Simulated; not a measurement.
## MnPt: which magnetic order is lowest

A self-consistent run ends on one state, which hangs on the start. Several orders of MnPt are therefore started and their energies compared.

Program: an electronic-structure code. Level of theory: PBEsol; plane-wave spin-polarised DFT, collinear, default PAW files, self-consistent single point. Results are calculated unless marked as measured.

## (1) Set-up

Symmetry: P4/mmm, No. 123, tetragonal system. Conventional cell: a = 2.830 Å, b = 2.830 Å, c = 3.660 Å, α = 90.00°, β = 90.00°, γ = 90.00°. Nearest to Mn lie 8 Pt at 2.71 Å and 4 Mn at 2.83 Å. Pt has 8 Mn at 2.71 Å and 4 Pt at 2.83 Å nearest. Farther neighbours are not listed.

## (2) Order 1, typed as ferro +

The first start has every moment pointing the same way.

The input, input.yaml:

```yaml
crystal:
  lattice:
    - [2.83, 0.0, 0.0]
    - [0.0, 2.83, 0.0]
    - [0.0, 0.0, 3.66]
  atoms:
    - { symbol: Mn, position: [0.0, 0.0, 0.0], spin: 3.5 }
    - { symbol: Pt, position: [0.5, 0.5, 0.5] }
magnetization:
  spin_polarized: true
kpoints:
  mp_grid: { grid: [14, 14, 10] }
hamiltonian:
  xc: pbesol
scf:
  occupations: { method: fermi_dirac, width: 0.15 }
  lower_state_search: "off"
checkpoint:
  write: ground.run
  compress: false
  write_wavefunctions: false
  write_every: 100000
```

Launch:

```sh
$ dft run input.yaml --threads 4 --pin off --max-ram 8192MiB --backend cpu --events-out ev --progress --plain --runs-dir out
```

Numbers of over 12 decimals in the logs are rounded to 6 here.

The log of the run:

```text
Engine: dft, aarch64-unknown-linux-gnu
Pseudopotentials: kind: paw
Pseudopotential: Mn, paw, valence charge 15, recommended cutoff 420 eV (normal), Mn.paw
Pseudopotential: Pt, paw, valence charge 18, recommended cutoff 420 eV (normal), Pt.paw
Functional definition: PBEsol
  exchange = pbesol_x
  correlation = pbesol_c
Crystal: 2 atoms, lattice volume = 29.313 Å³
Basis set: ecut = 420 eV, 545 PW (Γ)
Bands: 23, of which v1, the nominal top of the filled ones, is band 17 counted from 1 (16 counted from 0)
Symmetry: 16 space group operations
Space group: P4/mmm (ITA 123), of the structure as read, at distance tolerance 3.1e-5 Å
Magnetic group: BNS 123.339 (UNI 999), of the structure as read, at distance tolerance 3.1e-5 Å
k-points: 216 of 1960
Non-local potential: Mn, projectors of the file, l = 0: 3, l = 1: 2, l = 2: 3, l = 3: 1
Non-local potential: Pt, projectors of the file, l = 0: 3, l = 1: 2, l = 2: 2, l = 3: 1
PAW form: soft (Blöchl's): semilocal exchange-correlation on the pseudo side does not see the compensation charge
PAW frozen core: Mn, regenerated for the run's functional, and the local potential with it (the file was generated under x = pbe(κ = 0.804, μ = 0.219515), c = pbe(β = 0.066725))
PAW frozen core: Pt, regenerated for the run's functional, and the local potential with it (the file was generated under x = pbe(κ = 0.804, μ = 0.219515), c = pbe(β = 0.066725))
PAW one-centre angular grid: Mn, 590 points (default); XC on 64 Gauss nodes
PAW one-centre angular grid: Pt, 590 points (default); XC on 64 Gauss nodes
Initial density: superposition of atomic densities (chi_scale 0.1, normalization cell)
Starting moments: Σ|m| = 3.5 μB on 1 of 2 sites
Initial wavefunctions: pseudopotential atomic-orbital guess
Functional: x = pbesol(κ = 0.804, μ = 0.123457), c = pbesol(β = 0.046)
SCF iter   1: F=—  HF=-16254.910920 eV  |F-HF|=—  |Δ(HF+E_count)|=         —  Δρ=1.27e-1 (↑8.32e-2 ↓1.27e-1)  dr2=2.00e1  dr2_m=2.96e-1  M=2.737 μB ∫|m|=2.851 μB  β_m=0.30  ethr=3.10e-3  ⟨swp⟩=4.2  Hψ=35831  notcnv=0
preconditioner: auto → none  [metal: Δε(μ)=0.001 eV  Ē_g=8.789 eV  σ=0.150 eV  W_gap=0.00  n_scr=6 (ndim 8)  ℏωp=28.3 eV  f_vac=0.000  D(μ)=2.81/eV (n_scr^D=36)  sad-step TF]
SCF iter   2: F=—  HF=-16253.320090 eV  |F-HF|=—  |Δ(HF+E_count)|=    1.59e0  Δρ=4.51e-2 (↑4.43e-2 ↓4.51e-2)  dr2=1.55e0  dr2_m=4.14e-2  M=3.587 μB ∫|m|=3.623 μB  β_m=0.30  ethr=3.10e-3  ⟨swp⟩=3.4  Hψ=21912  notcnv=0  defer=28
SCF iter   3: F=—  HF=-16253.001807 eV  |F-HF|=—  |Δ(HF+E_count)|=   3.18e-1  Δρ=2.20e-2 (↑2.20e-2 ↓2.13e-2)  dr2=9.90e-2  dr2_m=9.57e-2  M=3.755 μB ∫|m|=3.800 μB  β_m=0.30  ethr=3.10e-3  ⟨swp⟩=2.4  Hψ=19215  notcnv=0  defer=26
SCF iter   4: F=—  HF=-16253.010859 eV  |F-HF|=—  |Δ(HF+E_count)|=   9.05e-3  Δρ=1.93e-2 (↑1.93e-2 ↓1.89e-2)  dr2=1.19e-2  dr2_m=8.89e-2  M=3.852 μB ∫|m|=3.899 μB  β_m=0.30  ethr=3.00e-4  ⟨swp⟩=1.0  Hψ=10839  notcnv=0  defer=26
Mixer restart at iter 4: flushing history
spin-set hold released at iteration 4 (the charge has settled, or the pull on large starting moments outlasts its swing): the magnetisation degrees of freedom join the quasi-Newton model from the next iteration; the mixer history was flushed
SCF iter   5: F=—  HF=-16253.026366 eV  |F-HF|=—  |Δ(HF+E_count)|=   1.55e-2  Δρ=1.68e-2 (↑1.51e-2 ↓1.68e-2)  dr2=9.52e-3  dr2_m=6.36e-2  M=3.902 μB ∫|m|=3.953 μB  β_m=0.58  ethr=3.62e-5  ⟨swp⟩=1.1  Hψ=10068  notcnv=0  defer=26
SCF iter   6: F=—  HF=-16253.172937 eV  |F-HF|=—  |Δ(HF+E_count)|=   1.47e-1  Δρ=2.69e-2 (↑2.69e-2 ↓2.67e-2)  dr2=1.14e0  dr2_m=2.73e-3  M=3.884 μB ∫|m|=3.960 μB  β_m=0.18  ethr=2.88e-5  ⟨swp⟩=2.2  Hψ=19811  notcnv=0  defer=26  recentre
SCF iter   7: F=—  HF=-16253.046595 eV  |F-HF|=—  |Δ(HF+E_count)|=   1.26e-1  Δρ=9.35e-3 (↑9.35e-3 ↓8.87e-3)  dr2=8.69e-4  dr2_m=2.17e-2  M=3.974 μB ∫|m|=4.035 μB  β_m=0.49  ethr=2.88e-5  ⟨swp⟩=2.0  Hψ=22732  notcnv=0  defer=30
SCF iter   8: F=—  HF=-16253.055078 eV  |F-HF|=—  |Δ(HF+E_count)|=   8.48e-3  Δρ=1.61e-3 (↑1.10e-3 ↓1.61e-3)  dr2=8.38e-4  dr2_m=4.07e-4  M=4.071 μB ∫|m|=4.143 μB  β_m=0.54  ethr=2.63e-6  ⟨swp⟩=2.0  Hψ=17565  notcnv=0  defer=30
SCF iter   9: F=—  HF=-16253.055184 eV  |F-HF|=—  |Δ(HF+E_count)|=   1.06e-4  Δρ=3.33e-4 (↑3.33e-4 ↓2.12e-4)  dr2=5.56e-5  dr2_m=1.03e-5  M=4.065 μB ∫|m|=4.136 μB  β_m=0.71  ethr=2.54e-6  ⟨swp⟩=1.4  Hψ=10756  notcnv=0  defer=30
SCF iter  10: F=—  HF=-16253.055190 eV  |F-HF|=—  |Δ(HF+E_count)|=   6.52e-6  Δρ=1.94e-4 (↑1.94e-4 ↓7.56e-5)  dr2=1.53e-5  dr2_m=2.47e-6  M=4.065 μB ∫|m|=4.136 μB  β_m=0.58  ethr=1.68e-7  ⟨swp⟩=2.4  Hψ=15256  notcnv=0  defer=30
SCF iter  11: F=—  HF=-16253.055187 eV  |F-HF|=—  |Δ(HF+E_count)|=   3.43e-6  Δρ=5.01e-5 (↑2.37e-5 ↓5.01e-5)  dr2=1.05e-6  dr2_m=2.61e-7  M=4.066 μB ∫|m|=4.137 μB  β_m=0.67  ethr=4.65e-8  ⟨swp⟩=2.1  Hψ=14012  notcnv=0  defer=30
SCF iter  12: F=—  HF=-16253.055187 eV  |F-HF|=—  |Δ(HF+E_count)|=   8.34e-8  Δρ=1.85e-5 (↑8.21e-6 ↓1.85e-5)  dr2=2.44e-7  dr2_m=1.86e-8  M=4.066 μB ∫|m|=4.137 μB  β_m=0.75  ethr=3.18e-9  ⟨swp⟩=1.2  Hψ=10758  notcnv=0  defer=30
SCF iter  13: F=-16253.055187 eV  HF=-16253.055187 eV  |F-HF|=8.40e-9  |Δ(HF+E_count)|=   6.88e-9  Δρ=4.02e-6 (↑1.41e-6 ↓4.02e-6)  dr2=1.00e-8  dr2_m=6.76e-10  M=4.066 μB ∫|m|=4.137 μB  ethr=3.03e-10  ⟨swp⟩=2.0  Hψ=18798  notcnv=0
SCF 1 converged in 13 iterations: F = -16253.055187 eV  dr2 = 1.00e-8
  greatest PAW one-centre occupation: 1.002 electrons in one spin orbital (limit 2), on the Mn atom at site 0 (counted from 0), in its partial waves of l = 1
SCF converged after 13 iterations
Magnetization: 4.0658 μB (18.5329 up, 14.4671 down)
Absolute magnetization: 4.1373 μB (∫|ρ↑−ρ↓|, with the PAW one-centre terms)
Spin contamination: 0.0931 ħ² per cell (⟨S²⟩ above its minimum at these occupations)
Per-site moments (μB) at R_I (Å): [(3.638254, 1.118579), (0.335163, 1.118579)]
Free energy (F): -16253.055187 eV
Harris-Foulkes:  -16253.055187 eV  (|F-HF|=8.40e-9)
Internal energy: -16252.938701 eV  (E = F + TS)
E sigma→0 (E₀):  -16252.996944 eV
Entropy (-TS):   -0.116486 eV (-58.243 meV/atom)
Fermi energy:    19.276478 eV
--- Per-component energies (eV) ---
  E_band       = -374.872838
  E_kinetic    = 939.123263
  E_local      = -3344.000857  (includes V_loc(G=0)·N_el)
  E_nonlocal   = 450.603340
  E_hartree    = 1309.324317
  E_xc         = -372.353034
  E_vxc        = -446.335966  (∫ρ·V_xc dr)
  E_paw        = -10589.546793  (= ΣΔE_a)
  E_vpaw       = -592.912715  (= ΣTr[D̂ρ^β])
  E_aug_tail   = 0.000173  (compensation charges beyond the density's cutoff)
  E_ewald      = -4646.545741
  E_core_change = 0.456631  (= ΣΔE_core)
  E_smearing   = -0.116486  (= −TS)
  E_closure    = 0.000000  (closes the sum)
  Σ components = -16253.055187   (vs F -16253.055187, Δ=0.00e0)
```

Wall time 5.7 s (4 threads of Arm Neoverse V1, shared host); peak memory 0.47 GiB.

Site moment by atom:

| atom | site moment (μB) |
| --- | --- |
| Mn1 | 3.64 |
| Pt2 | 0.34 |

The run ends ferromagnetic, with moments up to 3.64 μB.

## (3) Order 2, typed as antiferro q=(1/2,1/2,1/2) +−

Wavevectors q are in fractions of the reciprocal vectors of the first cell as typed.

Opposed moments come next.

The cell is doubled to 4 atoms to hold this order.

input.yaml, the sections that differ from step 2:

```yaml
crystal:
  lattice:
    - [5.66, 0.0, 0.0]
    - [2.83, 2.83, 0.0]
    - [2.83, 0.0, 3.66]
  atoms:
    - { symbol: Mn, position: [0.0, 0.0, 0.0], spin: 3.5 }
    - { symbol: Mn, position: [0.5, 0.0, 0.0], spin: -3.5 }
    - { symbol: Pt, position: [0.75, 0.5, 0.5] }
    - { symbol: Pt, position: [0.25, 0.5, 0.5] }
kpoints:
  mp_grid: { grid: [13, 13, 13] }
# magnetization, hamiltonian, scf, checkpoint: as in step 2
```

The log of the run:

```text
band count auto-derived: 45 (N_el = 66.0; filled up to band 33; 44 by the electrons, moments and atoms)
[...]
Crystal: 4 atoms, lattice volume = 58.625 Å³
Basis set: ecut = 420 eV, 1129 PW (Γ)
Bands: 45, of which v1, the nominal top of the filled ones, is band 33 counted from 1 (32 counted from 0)
Symmetry: 16 space group operations
[...]
k-points: 196 of 2197
[...]
Starting moments: Σ|m| = 7 μB on 2 of 4 sites
Starting magnetic order: antiferromagnet; a translation exchanges its spin sublattices: spin-degenerate at every k-point
[...]
SCF iter   1: F=—  HF=-32510.125212 eV  |F-HF|=—  |Δ(HF+E_count)|=         —  Δρ=9.83e-2 (↑9.83e-2 ↓9.83e-2)  dr2=3.45e1  dr2_m=2.94e-1  M=0.000 μB ∫|m|=5.987 μB  β_m=0.30  ethr=3.10e-3  ⟨swp⟩=5.1  Hψ=28016  notcnv=0  defer=127
[...]
spin=Collinear: Kerker preconditioning applied to the charge; magnetization (m = ρ↑ − ρ↓) channel mixes plain (no charge-response kernel on spin).
SCF iter   2: F=—  HF=-32507.159983 eV  |F-HF|=—  |Δ(HF+E_count)|=    2.97e0  Δρ=4.03e-2 (↑4.03e-2 ↓4.03e-2)  dr2=2.63e0  dr2_m=1.95e-2  M=0.000 μB ∫|m|=6.910 μB  β_m=0.30  ethr=3.10e-3  ⟨swp⟩=3.0  Hψ=16667  notcnv=0  defer=281
[...]
SCF iter  11: F=-32506.613796 eV  HF=-32506.613796 eV  |F-HF|=3.40e-8  |Δ(HF+E_count)|=   2.11e-7  Δρ=3.98e-6 (↑3.98e-6 ↓3.98e-6)  dr2=4.74e-8  dr2_m=1.90e-10  M=0.000 μB ∫|m|=7.587 μB  ethr=1.52e-10  ⟨swp⟩=2.0  Hψ=22752  notcnv=0
SCF 1 converged in 11 iterations: F = -32506.613796 eV  dr2 = 4.74e-8
[...]
SCF converged after 11 iterations
Magnetization: 0.0000 μB (33.0000 up, 33.0000 down)
Absolute magnetization: 7.6049 μB (∫|ρ↑−ρ↓|, with the PAW one-centre terms)
[...]
Per-site moments (μB) at R_I (Å): [(3.584634, 1.118579), (-3.584634, 1.118579), (-7.014426556303897e-17, 1.118579), (7.014426556303896e-17, 1.118579)]
Free energy (F): -32506.613796 eV
[...]
Internal energy: -32506.451330 eV  (E = F + TS)
E sigma→0 (E₀):  -32506.532563 eV
Entropy (-TS):   -0.162466 eV (-40.617 meV/atom)
Fermi energy:    19.207600 eV
[...]
```

It took 8.4 s on 4 threads; peak memory 0.82 GiB.

Site moment by atom:

| atom | site moment (μB) |
| --- | --- |
| Mn1 | 3.58 |
| Mn2 | -3.58 |
| Pt3 | 0.00 |
| Pt4 | 0.00 |

The run ends antiferromagnetic, with moments up to 3.58 μB, 126 meV an atom below the first run in free energy.

## (4) Order 3, typed as antiferro q=(0,1/2,1/2) +−

A self-consistent run from these starting moments shows which magnetic state they lead to.

This order needs a doubled cell of 4 atoms.

This run holds the same structure in another cell (a 5.660 → 2.830 Å, b 4.002 → 5.660 Å, α 64.4 → 52.3°, β 52.3 → 90.0°, γ 45.0 → 90.0°).

input.yaml, the sections that differ from step 3:

```yaml
crystal:
  lattice:
    - [2.83, 0.0, 0.0]
    - [0.0, 5.66, 0.0]
    - [0.0, 2.83, 3.66]
  atoms:
    - { symbol: Mn, position: [0.0, 0.0, 0.0], spin: 3.5 }
    - { symbol: Mn, position: [0.0, 0.5, 0.0], spin: -3.5 }
    - { symbol: Pt, position: [0.5, 0.0, 0.5] }
    - { symbol: Pt, position: [0.5, 0.5, 0.5] }
kpoints:
  mp_grid: { grid: [13, 10, 10] }
# magnetization, hamiltonian, scf, checkpoint: as in step 3
```

The log of the run:

```text
[...]
Crystal: 4 atoms, lattice volume = 58.625 Å³
Basis set: ecut = 420 eV, 1117 PW (Γ)
Bands: 45, of which v1, the nominal top of the filled ones, is band 33 counted from 1 (32 counted from 0)
Symmetry: 8 space group operations
[...]
k-points: 217 of 1300
[...]
Starting moments: Σ|m| = 7 μB on 2 of 4 sites
[...]
Absolute magnetization: 7.6600 μB (∫|ρ↑−ρ↓|, with the PAW one-centre terms)
[...]
Per-site moments (μB) at R_I (Å): [(3.603294, 1.118579), (-3.603294, 1.118579), (2.2946848061234266e-16, 1.118579), (-2.2946848061234266e-16, 1.118579)]
Free energy (F): -32506.221871 eV
[...]
Internal energy: -32505.992651 eV  (E = F + TS)
E sigma→0 (E₀):  -32506.107261 eV
Entropy (-TS):   -0.229220 eV (-57.305 meV/atom)
Fermi energy:    19.425668 eV
[...]
[key lines of the parts left out:]
SCF converged after 12 iterations
Magnetization: 0.0000 μB (33.0000 up, 33.0000 down)
```

Wall time 9.8 s (4 threads); peak memory 0.85 GiB; 38 s of CPU time.

Site moment by atom:

| atom | site moment (μB) |
| --- | --- |
| Mn1 | 3.60 |
| Mn2 | -3.60 |
| Pt3 | 0.00 |
| Pt4 | 0.00 |

The run ends antiferromagnetic, with moments up to 3.60 μB, 27.9 meV an atom below the first run in free energy.

## (5) Run 4 (antiferro q=(0,1/2,0) +−)

The density is converged from the given moments; the state reached depends on that start.

The cell is doubled to 4 atoms to hold this order.

This run holds the same structure in another cell (c 4.626 → 3.660 Å, α 52.3 → 90.0°).

input.yaml, the sections that differ from step 4:

```yaml
crystal:
  lattice:
    - [2.83, 0.0, 0.0]
    - [0.0, 5.66, 0.0]
    - [0.0, 0.0, 3.66]
  atoms:
    - { symbol: Mn, position: [0.0, 0.0, 0.0], spin: 3.5 }
    - { symbol: Mn, position: [0.0, 0.5, 0.0], spin: -3.5 }
    - { symbol: Pt, position: [0.5, 0.25, 0.5] }
    - { symbol: Pt, position: [0.5, 0.75, 0.5] }
kpoints:
  mp_grid: { grid: [14, 7, 10] }
# magnetization, hamiltonian, scf, checkpoint: as in step 4
```

The log of the run:

```text
[...]
Crystal: 4 atoms, lattice volume = 58.625 Å³
Basis set: ecut = 420 eV, 1127 PW (Γ)
Bands: 45, of which v1, the nominal top of the filled ones, is band 33 counted from 1 (32 counted from 0)
Symmetry: 8 space group operations
[...]
k-points: 192 of 980
[...]
Starting moments: Σ|m| = 7 μB on 2 of 4 sites
[...]
Absolute magnetization: 7.7947 μB (∫|ρ↑−ρ↓|, with the PAW one-centre terms)
[...]
Per-site moments (μB) at R_I (Å): [(3.633448, 1.118579), (-3.633448, 1.118579), (-7.802449688875003e-17, 1.118579), (9.114806446538437e-17, 1.118579)]
Free energy (F): -32506.524417 eV
[...]
Internal energy: -32506.375818 eV  (E = F + TS)
E sigma→0 (E₀):  -32506.450118 eV
Entropy (-TS):   -0.148599 eV (-37.150 meV/atom)
Fermi energy:    19.262689 eV
[...]
[key lines of the parts left out:]
SCF converged after 11 iterations
Magnetization: 0.0000 μB (33.0000 up, 33.0000 down)
```

Run time: 9.4 s. Hardware: 4 threads; peak memory 0.8 GiB.

The run ends antiferromagnetic, with moments up to 3.63 μB, 104 meV an atom below the first run in free energy.

(Continued in part 2 of 2.)

[Logs and program files are shortened in this print: banners, set-up blocks, solver, clock and traceback lines can be left out without a mark of their own.]

[Logs are printed without paths, hosts, clocks, repeated set-up lines and the standing remarks that a program may print on its own settings, such as how far it seeks lower states.]

[Hosts, paths, dates, database ids (printed as entryN), source tags and the programs' standing remarks are cut or masked in the printed files.]

[Where a cell is said to come from a database of computed structures, the database is the Materials Project.]
